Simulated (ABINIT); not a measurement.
# A GW chain in ABINIT: BeSe (F-43m)

How does a plane-wave GW calculation on BeSe (F-43m) run from the first input to the gap?

Method: PBE and many-body steps on it, plane waves, in ABINIT 10.8.3.

The database entry behind the starting cell differs from later determinations by our own check (about 1.3 % short), so it need not match the best structure at ambient conditions.

### 1. Starting point

Symmetry: F-43m, No. 216, cubic system. Conventional cell: a = 5.070 Å, b = 5.070 Å, c = 5.070 Å, α = 90.00°, β = 90.00°, γ = 90.00°. Nearest to Be lie 4 Se at 2.20 Å. Se has 4 Be at 2.20 Å nearest. Farther neighbours and most contacts between anions are not listed.

The cell and positions come from the Crystallography Open Database and are kept as given unless a step says otherwise.

### 2. Ground state

This step: ABINIT 10.8.3; DFT, PBE with spin-orbit coupling, plane waves, norm-conserving pseudopotentials.

The ground-state density comes first.

run.abi

```
acell 3*1.0 Angstrom
rprim 
  -0.000000000000 2.535000000000 2.535000000000
  2.535000000000 0.000000000000 2.535000000000
  2.535000000000 2.535000000000 -0.000000000000
ntypat 2
znucl 4 34
natom 2
typat 1 2
xred 
  0.000000000000 0.000000000000 0.000000000000
  0.250000000000 0.250000000000 0.250000000000
pp_dirpath "pseudos"
pseudos "Be.upf, Se.upf"
ecut 49
nspinor 2
ngkpt 6 6 6
nshiftk 1
shiftk 0 0 0
kptopt 1
chksymbreak 0
nband 38
occopt 1
tolvrs 1e-10
nstep 60
prtwf 0
optforces 0
optstress 0
indata_prefix "in"
outdata_prefix "out"
tmpdata_prefix "tmp"
```

Command:

```
OMP_NUM_THREADS=1 mpirun -n 4 abinit run.abi > log
```

Numbers of over 12 decimals in the logs are rounded to 6 here.

What it wrote:

```text
.Version 10.8.3 of ABINIT. v10.8.2 released Aug 2026.

 Symmetries : space group F-4 3 m (#216); Bravais cF (face-center cubic)
================================================================================
 Values of the parameters that define the memory need of the present run
     intxc =       0    ionmov =       0      iscf =       7    lmnmax =      13
     lnmax =      13     mgfft =      45  mpssoang =       5    mqgrid =    3001
     natom =       2  nloc_mem =       1    nspden =       1   nspinor =       2
    nsppol =       1      nsym =      24    n1xccc =    2501    ntypat =       2
    occopt =       1   xclevel =       2
-    mband =          38        mffmem =           1         mkmem =           4
       mpw =        3647          nfft =       91125          nkpt =          16
================================================================================
  Rough estimation (10% accuracy) of disk space for files :
================================================================================

--------------------------------------------------------------------------------
------------- Echo of variables that govern the present computation ------------
--------------------------------------------------------------------------------
 -outvars: echo values of preprocessed input variables --------
            acell      1.8897261259E+00  1.8897261259E+00  1.8897261259E+00 Bohr

      chksymbreak           0
             ecut      4.90000000E+01 Hartree
-          fftalg         312

              ixc     -101130
              kpt      0.00000000E+00  0.00000000E+00  0.00000000E+00
                       1.66666667E-01  0.00000000E+00  0.00000000E+00
                       3.33333333E-01  0.00000000E+00  0.00000000E+00
                       5.00000000E-01  0.00000000E+00  0.00000000E+00
                       1.66666667E-01  1.66666667E-01  0.00000000E+00
                       3.33333333E-01  1.66666667E-01  0.00000000E+00
                       5.00000000E-01  1.66666667E-01  0.00000000E+00
                      -3.33333333E-01  1.66666667E-01  0.00000000E+00
                      -1.66666667E-01  1.66666667E-01  0.00000000E+00
   [... 5 further rows ...]
                      -3.33333333E-01  3.33333333E-01  1.66666667E-01
                      -3.33333333E-01  5.00000000E-01  1.66666667E-01
         kptrlatt        6    0    0      0    6    0      0    0    6
          kptrlen      4.06483648E+01
P           mkmem           4
            natom           2
            nband          38
            ngfft          45      45      45
             nkpt          16
          nspinor           2
            nstep          60
             nsym          24
           ntypat           2
              occ      1.000000  1.000000  1.000000  1.000000  1.000000  1.000000
                       1.000000  1.000000  1.000000  1.000000  1.000000  1.000000
                       1.000000  1.000000  1.000000  1.000000  1.000000  1.000000
                       1.000000  1.000000  1.000000  1.000000  1.000000  1.000000
                       1.000000  1.000000  1.000000  1.000000  0.000000  0.000000
                       0.000000  0.000000  0.000000  0.000000  0.000000  0.000000
                       0.000000  0.000000
        optforces           0
        optstress           0
            prtwf           0
            rprim     -0.0000000000E+00  2.5350000000E+00  2.5350000000E+00
[...]
spgroup         216

           tolvrs      1.00000000E-10

             xred      0.0000000000E+00  0.0000000000E+00  0.0000000000E+00
[...]
znucl        4.00000   34.00000

================================================================================

 chkinp: Checking input parameters for consistency.

================================================================================
== DATASET  1 ==================================================================
-   mpi_nproc: 4, omp_nthreads: 1 (-1 if OMP is not activated)

--- !DatasetInfo
iteration_state: {dtset: 1, }
dimensions: {natom: 2, nkpt: 16, mband: 38, nsppol: 1, nspinor: 2, nspden: 1, mpw: 3647, }
cutoff_energies: {ecut:  49.0, pawecutdg:  -1.0, }
electrons: {nelect:   2.80000000E+01, charge:   0.00000000E+00, occopt:   1.00000000E+00, tsmear:   1.00000000E-02, }

 Real(R)+Recip(G) space primitive vectors, cartesian coordinates (Bohr,Bohr^-1):
 R(1)=  0.0000000  4.7904557  4.7904557  G(1)= -0.1043742  0.1043742  0.1043742
 R(2)=  4.7904557  0.0000000  4.7904557  G(2)=  0.1043742 -0.1043742  0.1043742
 R(3)=  4.7904557  4.7904557  0.0000000  G(3)=  0.1043742  0.1043742 -0.1043742
 Unit cell volume ucvol=  2.1986722E+02 bohr^3
 Angles (23,13,12)=  6.00000000E+01  6.00000000E+01  6.00000000E+01 degrees

 getcut: wavevector=  0.0000  0.0000  0.0000  ngfft=  45  45  45
         ecut(hartree)=     49.000   => boxcut(ratio)=   2.06109

--- Pseudopotential description ------------------------------------------------
- Be Generated using ONCVPSP code by D. R. Hamann
-  4.00000   4.00000  180506                  znucl, zion, pspdat
12 -101130 1 -1 1358                          pspcod,pspxc,lmax,lloc,mmax
     nproj     2     2     0     0
     spin-orbit psp
        nprojso     3     0     0
  pspatm : epsatm=    2.91773363
         --- l  ekb(1:nproj) -->
[...]
spin-orbit 1    0.002504   -0.000746    0.000303
 pspatm: atomic psp has been read  and splines computed

- Se Generated using ONCVPSP code by D. R. Hamann
- 34.00000  24.00000  180506                  znucl, zion, pspdat
12 -101130 2 -1 1214                          pspcod,pspxc,lmax,lloc,mmax
     nproj     2     2     2     0
     spin-orbit psp
        nprojso     4     3     0
  pspatm : epsatm=   25.40007005
         --- l  ekb(1:nproj) -->
[...]
2  -10.023456   -4.446239
  spin-orbit 1    0.229742    0.110085   -0.000668   -0.000080
  spin-orbit 2    0.019957    0.015212   -0.000061
 pspatm: atomic psp has been read  and splines computed

   7.92898503E+02                                ecore*ucvol(ha*bohr**3)
--------------------------------------------------------------------------------

_setup2: Arith. and geom. avg. npw (full set) are    3600.847    3600.823

================================================================================

--- !BeginCycle
iteration_state: {dtset: 1, }
solver: {iscf: 7, nstep: 60, nline: 4, wfoptalg: 0, }
tolerances: {tolvrs: 1.00E-10, }

     iter   Etot(hartree)      deltaE(h)  residm     vres2
 ETOT  1  -351.60060049291    -3.516E+02 1.992E+00 3.921E+01
 ETOT  2  -352.40691994505    -8.063E-01 2.414E-02 3.634E+01
 ETOT  3  -352.40947210986    -2.552E-03 2.420E-03 5.422E+00
 ETOT  4  -352.40992237910    -4.503E-04 1.186E-03 4.734E-02
 ETOT  5  -352.40992802092    -5.642E-06 4.447E-04 1.043E-02
 ETOT  6  -352.40992906704    -1.046E-06 1.335E-04 5.368E-05
 ETOT  7  -352.40992907170    -4.661E-09 2.258E-04 7.135E-06
 ETOT  8  -352.40992907211    -4.094E-10 7.014E-05 1.340E-07
 ETOT  9  -352.40992907213    -1.916E-11 1.158E-04 1.282E-09
 ETOT 10  -352.40992907213    -9.663E-13 3.407E-05 1.245E-11

 At SCF step   10       vres2   =  1.24E-11 < tolvrs=  1.00E-10 =>converged.

--- !ResultsGS
iteration_state: {dtset: 1, }
comment   : Summary of ground state results
lattice_vectors:
- [ -0.0000000,   4.7904557,   4.7904557, ]
- [  4.7904557,   0.0000000,   4.7904557, ]
- [  4.7904557,   4.7904557,  -0.0000000, ]
lattice_lengths: [   6.77473,    6.77473,    6.77473, ]
lattice_angles: [ 60.000,  60.000,  60.000, ] # degrees, (23, 13, 12)
lattice_volume:   2.1986722E+02
convergence: {deltae: -9.663E-13, res2:  1.245E-11, residm:  3.407E-05, diffor:  0.000E+00, }
etotal    :  -3.52409929E+02
entropy   :   0.00000000E+00
fermie    :   1.95314638E-01
cartesian_stress_tensor: null
pressure_GPa: null
xred      :
- [  0.0000E+00,   0.0000E+00,   0.0000E+00, Be]
- [  2.5000E-01,   2.5000E-01,   2.5000E-01, Se]
cartesian_forces: null
force_length_stats: {min: null, max: null, mean: null, }

 Integrated electronic density in atomic spheres:
 ------------------------------------------------
 Atom  Sphere_radius  Integrated_density
    1        2.00000          3.15101964
    2        2.00000         21.35642945
================================================================================

 ----iterations are completed or convergence reached----

 Mean square residual over all n,k,spin=   90.534E-09; max=  34.072E-06
 reduced coordinates (array xred) for    2 atoms
       0.000000000000      0.000000000000      0.000000000000
       0.250000000000      0.250000000000      0.250000000000
 rms dE/dt=  0.0000E+00; max dE/dt=  0.0000E+00; dE/dt below (all hartree)
    1       0.000000000000      0.000000000000      0.000000000000
    2       0.000000000000      0.000000000000      0.000000000000

 cartesian coordinates (angstrom) at end:
    1      0.000000     0.000000     0.000000
    2      1.267500     1.267500     1.267500
 length scales=  1.889726125908  1.889726125908  1.889726125908 bohr
              =  1.000000000000  1.000000000000  1.000000000000 angstroms
 prteigrs : about to open file out_EIG
 Fermi (or HOMO) energy (hartree) =   0.19531   Average Vxc (hartree)=  -0.37666
 Eigenvalues (hartree) for nkpt=  16  k points:
 kpt#   1, nband= 38, wtk=  0.00463, kpt=  0.0000  0.0000  0.0000 (reduced coord)
  -7.41841   -7.41841   -5.34120   -5.34120   -5.12545   -5.12545   -5.12545   -5.12545
  -3.46915   -3.46915   -1.54828   -1.54828   -1.54827   -1.54827   -1.51555   -1.51555
  -1.51540   -1.51540   -1.51540   -1.51540   -0.32773   -0.32773    0.17896    0.17896
   0.19531    0.19531    0.19531    0.19531    0.36270    0.36270    0.37382    0.37382
   0.37462    0.37462    0.37462    0.37462    0.64170    0.64170
 prteigrs : prtvol=0 or 1, do not print more k-points.

--- !EnergyTerms
iteration_state     : {dtset: 1, }
comment             : Components of total free energy in Hartree
kinetic             :  1.55857198615994E+02
hartree             :  1.43650099809661E+02
xc                  : -3.14131794027087E+01
Ewald energy        : -1.49683569595057E+02
psp_core            :  3.60626061877857E+00
local_psp           : -3.78296193748372E+02
non_local_psp       : -9.61305453704245E+01
total_energy        : -3.52409929072129E+02
total_energy_eV     : -9.58956269690046E+03
band_energy         : -6.83218651107423E+01

== END DATASET(S) ==============================================================
================================================================================

 -outvars: echo values of variables after computation  --------
           etotal     -3.5240992907E+02
            nband          38
             nkpt          16
          spgroup         216
 [... the other variables as echoed above ...]

 Calculation completed.
```

Wall time 57 s (4 MPI ranks of Arm Neoverse V1, shared host); peak memory 0.38 GiB; 3.8 min of CPU time.

Numbers from this step:

```yaml
total_energy: -9589.5627 eV
gap: 2.388 eV
k_of_the_valence_top: 0, 0, 0
k_of_the_conduction_bottom: 0.5, 0.5, 0
least_direct_gap: 4.555 eV
```

The gap is indirect, with the least direct gap 2.17 eV higher.

### 3. Bands along the symmetry lines

The cheap functional maps the bands first; the places of the edges decide which points the dearer methods must see.

run.abi

```
acell 3*1.0 Angstrom
rprim 
  -0.000000000000 2.535000000000 2.535000000000
  2.535000000000 0.000000000000 2.535000000000
  2.535000000000 2.535000000000 -0.000000000000
ntypat 2
znucl 4 34
natom 2
typat 1 2
xred 
  0.000000000000 0.000000000000 0.000000000000
  0.250000000000 0.250000000000 0.250000000000
pp_dirpath "pseudos"
pseudos "Be.upf, Se.upf"
ecut 49
nspinor 2
iscf -2
irdden 1
kptopt 0
nkpt 26
kpt 
  0.00000000 0.00000000 0.00000000
  -0.12500000 -0.12500000 0.00000000
  -0.25000000 -0.25000000 0.00000000
  -0.37500000 -0.37500000 0.00000000
  -0.50000000 -0.50000000 0.00000000
  -0.46875000 -0.46875000 0.06250000
  -0.43750000 -0.43750000 0.12500000
  -0.40625000 -0.40625000 0.18750000
  -0.37500000 -0.37500000 0.25000000
  -0.37500000 0.00000000 0.37500000
  -0.28125000 0.00000000 0.28125000
  -0.18750000 0.00000000 0.18750000
  -0.09375000 0.00000000 0.09375000
  0.00000000 0.00000000 0.00000000
  0.00000000 0.00000000 0.12500000
  0.00000000 0.00000000 0.25000000
  0.00000000 0.00000000 0.37500000
  0.00000000 0.00000000 0.50000000
  -0.12500000 -0.06250000 0.43750000
  -0.25000000 -0.12500000 0.37500000
  -0.37500000 -0.18750000 0.31250000
  -0.50000000 -0.25000000 0.25000000
  -0.50000000 -0.31250000 0.18750000
  -0.50000000 -0.37500000 0.12500000
  -0.50000000 -0.43750000 0.06250000
  -0.50000000 -0.50000000 0.00000000
istwfk *1
nband 44
nbdbuf 6
tolwfr 1e-08
nstep 40
prtwf 0
prtvol 0
indata_prefix "in"
outdata_prefix "out"
tmpdata_prefix "tmp"
```

What it wrote:

```text
.Version 10.8.3 of ABINIT. v10.8.2 released Aug 2026.

 Symmetries : space group F-4 3 m (#216); Bravais cF (face-center cubic)
[... echo of the input left out ...]
== DATASET  1 ==================================================================
-   mpi_nproc: 4, omp_nthreads: 1 (-1 if OMP is not activated)

--- !DatasetInfo
iteration_state: {dtset: 1, }
dimensions: {natom: 2, nkpt: 26, mband: 44, nsppol: 1, nspinor: 2, nspden: 1, mpw: 3647, }
cutoff_energies: {ecut:  49.0, pawecutdg:  -1.0, }
electrons: {nelect:   2.80000000E+01, charge:   0.00000000E+00, occopt:   1.00000000E+00, tsmear:   1.00000000E-02, }

 Real(R)+Recip(G) space primitive vectors, cartesian coordinates (Bohr,Bohr^-1):
 R(1)=  0.0000000  4.7904557  4.7904557  G(1)= -0.1043742  0.1043742  0.1043742
 R(2)=  4.7904557  0.0000000  4.7904557  G(2)=  0.1043742 -0.1043742  0.1043742
 R(3)=  4.7904557  4.7904557  0.0000000  G(3)=  0.1043742  0.1043742 -0.1043742
 Unit cell volume ucvol=  2.1986722E+02 bohr^3
 Angles (23,13,12)=  6.00000000E+01  6.00000000E+01  6.00000000E+01 degrees

 getcut: wavevector=  0.0000  0.0000  0.0000  ngfft=  45  45  45
         ecut(hartree)=     49.000   => boxcut(ratio)=   2.06109

--- Pseudopotential description ------------------------------------------------
- Be Generated using ONCVPSP code by D. R. Hamann
-  4.00000   4.00000  180506                  znucl, zion, pspdat
12 -101130 1 -1 1358                          pspcod,pspxc,lmax,lloc,mmax
     nproj     2     2     0     0
     spin-orbit psp
        nprojso     3     0     0
  pspatm : epsatm=    2.91773363
         --- l  ekb(1:nproj) -->
             0   -8.382669   -2.922455
             1   -3.167448   -0.761539
  spin-orbit 1    0.002504   -0.000746    0.000303
 pspatm: atomic psp has been read  and splines computed

- Se Generated using ONCVPSP code by D. R. Hamann
- 34.00000  24.00000  180506                  znucl, zion, pspdat
12 -101130 2 -1 1214                          pspcod,pspxc,lmax,lloc,mmax
     nproj     2     2     2     0
     spin-orbit psp
        nprojso     4     3     0
  pspatm : epsatm=   25.40007005
         --- l  ekb(1:nproj) -->
             0   -2.824384    3.559754
[...]
spin-orbit 1    0.229742    0.110085   -0.000668   -0.000080
  spin-orbit 2    0.019957    0.015212   -0.000061
 pspatm: atomic psp has been read  and splines computed

--------------------------------------------------------------------------------

================================================================================
 prteigrs : about to open file out_EIG
 Non-SCF case, kpt    1 (  0.00000  0.00000  0.00000), residuals and eigenvalues=
  4.62E-09  7.62E-09  2.16E-09  4.45E-09  2.63E-09  3.69E-09  3.14E-09  3.73E-09
  1.64E-09  6.84E-09  1.43E-09  8.38E-09  2.42E-09  4.57E-09  2.01E-09  7.63E-09
  3.29E-09  5.69E-09  1.37E-09  4.81E-09  1.60E-09  9.46E-09  3.64E-09  4.74E-09
[...]
7.5579E-01  7.5597E-01
 Non-SCF case, kpt    3 ( -0.25000 -0.25000  0.00000), residuals and eigenvalues=
[...]
4.45E-09  6.80E-09  4.35E-06  5.61E-06
[...]
8.2785E-01  8.2803E-01
[...]
Non-SCF case, kpt   25 ( -0.50000 -0.43750  0.06250), residuals and eigenvalues=
[...]
8.1412E-01  8.1838E-01
 Non-SCF case, kpt   26 ( -0.50000 -0.50000  0.00000), residuals and eigenvalues=
[...]
3.4402E-01  3.4402E-01  6.3112E-01  6.3112E-01  6.3745E-01  6.3745E-01
  7.4877E-01  7.4877E-01  7.4968E-01  7.4968E-01  8.0431E-01  8.0443E-01
  8.0547E-01  8.0553E-01

--- !ResultsGS
iteration_state: {dtset: 1, }
comment   : Summary of ground state results
lattice_vectors:
- [ -0.0000000,   4.7904557,   4.7904557, ]
- [  4.7904557,   0.0000000,   4.7904557, ]
- [  4.7904557,   4.7904557,  -0.0000000, ]
lattice_lengths: [   6.77473,    6.77473,    6.77473, ]
lattice_angles: [ 60.000,  60.000,  60.000, ] # degrees, (23, 13, 12)
lattice_volume:   2.1986722E+02
convergence: {deltae:  0.000E+00, res2:  0.000E+00, residm:  9.971E-09, diffor:  0.000E+00, }
etotal    :  -3.52409929E+02
entropy   :   0.00000000E+00
fermie    :   1.95314638E-01
cartesian_stress_tensor: null
pressure_GPa: null
xred      :
- [  0.0000E+00,   0.0000E+00,   0.0000E+00, Be]
- [  2.5000E-01,   2.5000E-01,   2.5000E-01, Se]
cartesian_forces: null
force_length_stats: {min: null, max: null, mean: null, }

 Integrated electronic density in atomic spheres:
 ------------------------------------------------
 Atom  Sphere_radius  Integrated_density
[...]
================================================================================

 ----iterations are completed or convergence reached----

 Mean square residual over all n,k,spin=   44.771E-10; max=  99.710E-10
 reduced coordinates (array xred) for    2 atoms
       0.000000000000      0.000000000000      0.000000000000
       0.250000000000      0.250000000000      0.250000000000

 cartesian coordinates (angstrom) at end:
[...]
length scales=  1.889726125908  1.889726125908  1.889726125908 bohr
              =  1.000000000000  1.000000000000  1.000000000000 angstroms
 prteigrs : about to open file out_EIG
 Eigenvalues (hartree) for nkpt=  26  k points:
 kpt#   1, nband= 44, wtk=  1.00000, kpt=  0.0000  0.0000  0.0000 (reduced coord)
[...]
kpt#   2, nband= 44, wtk=  1.00000, kpt= -0.1250 -0.1250  0.0000 (reduced coord)
[...]
kpt#   3, nband= 44, wtk=  1.00000, kpt= -0.2500 -0.2500  0.0000 (reduced coord)
[...]
kpt#  25, nband= 44, wtk=  1.00000, kpt= -0.5000 -0.4375  0.0625 (reduced coord)
[...]
0.79220    0.79248    0.81412    0.81838
 kpt#  26, nband= 44, wtk=  1.00000, kpt= -0.5000 -0.5000  0.0000 (reduced coord)
[...]
0.08304    0.08304    0.09016    0.09016    0.28306    0.28306    0.34402    0.34402
   0.63112    0.63112    0.63745    0.63745    0.74877    0.74877    0.74968    0.74968
   0.80431    0.80443    0.80547    0.80553

== END DATASET(S) ==============================================================
================================================================================

 -outvars: echo values of variables after computation  --------
            nband          44
             nkpt          26
          spgroup         216
 [... the other variables as echoed above ...]

 Calculation completed.
```

Run time: 50 s. Hardware: 4 MPI ranks; peak memory 0.4 GiB.

This step gave:

```
gap                        : 2.388 eV
k of the valence top       : 0, 0, 0
k of the conduction bottom : -0.5, -0.5, 0
least direct gap           : 4.555 eV
```

The gap is 2.388 eV, as in the run before at this level.

The electronic bands at the labelled points (eV, zero at the top of the highest filled band):

```csv
point,band 25,band 26,band 27,band 28,band 29,band 30,band 31,band 32
Γ,0.00,0.00,0.00,0.00,4.55,4.55,4.86,4.86
halfway,-1.99,-1.99,-1.79,-1.79,3.60,3.60,5.73,5.73
X,-3.06,-3.06,-2.86,-2.86,2.39,2.39,4.05,4.05
halfway,-3.55,-3.51,-2.83,-2.83,2.89,2.90,4.69,4.72
U,-4.46,-4.35,-2.49,-2.49,3.56,3.58,6.75,6.80
jump to K,-4.46,-4.35,-2.49,-2.49,3.56,3.58,6.75,6.80
halfway,-2.49,-2.46,-0.80,-0.80,5.32,5.33,6.07,6.08
Γ,0.00,0.00,0.00,0.00,4.55,4.55,4.86,4.86
halfway,-0.94,-0.94,-0.68,-0.68,4.49,4.49,5.79,5.79
L,-1.41,-1.41,-1.17,-1.17,4.36,4.36,5.83,5.83
halfway,-3.18,-3.14,-2.15,-2.11,5.35,5.37,5.66,5.72
W,-4.29,-4.10,-3.64,-3.63,6.04,6.05,7.15,7.15
halfway,-3.54,-3.48,-3.30,-3.29,3.64,3.64,5.10,5.13
X,-3.06,-3.06,-2.86,-2.86,2.39,2.39,4.05,4.05
```

[end of part 1 of 2]

[Paths, hosts, dates, memory and timing lines, banners, echoed tables and standing remarks are left out of the program output.]

[Logs are printed without paths, hosts, clocks, repeated set-up lines and the standing remarks that a program may print on its own settings, such as how far it seeks lower states.]

[Runs of the session that timed out or met a known fault of the program may be left out.]

[Hosts, paths, dates, database ids (printed as entryN), source tags and the programs' standing remarks are cut or masked in the printed files.]

[G0W0 gaps are taken among the corrected bands and points alone; a level outside them can change the order at an edge.]

[Where the unnamed code stands beside ABINIT at settings called matched, ABINIT's density can come from a denser mesh and the files from another edition; pairs whose starting gaps differed by over 0.03 eV were left out, so agreement reads better than it is.]
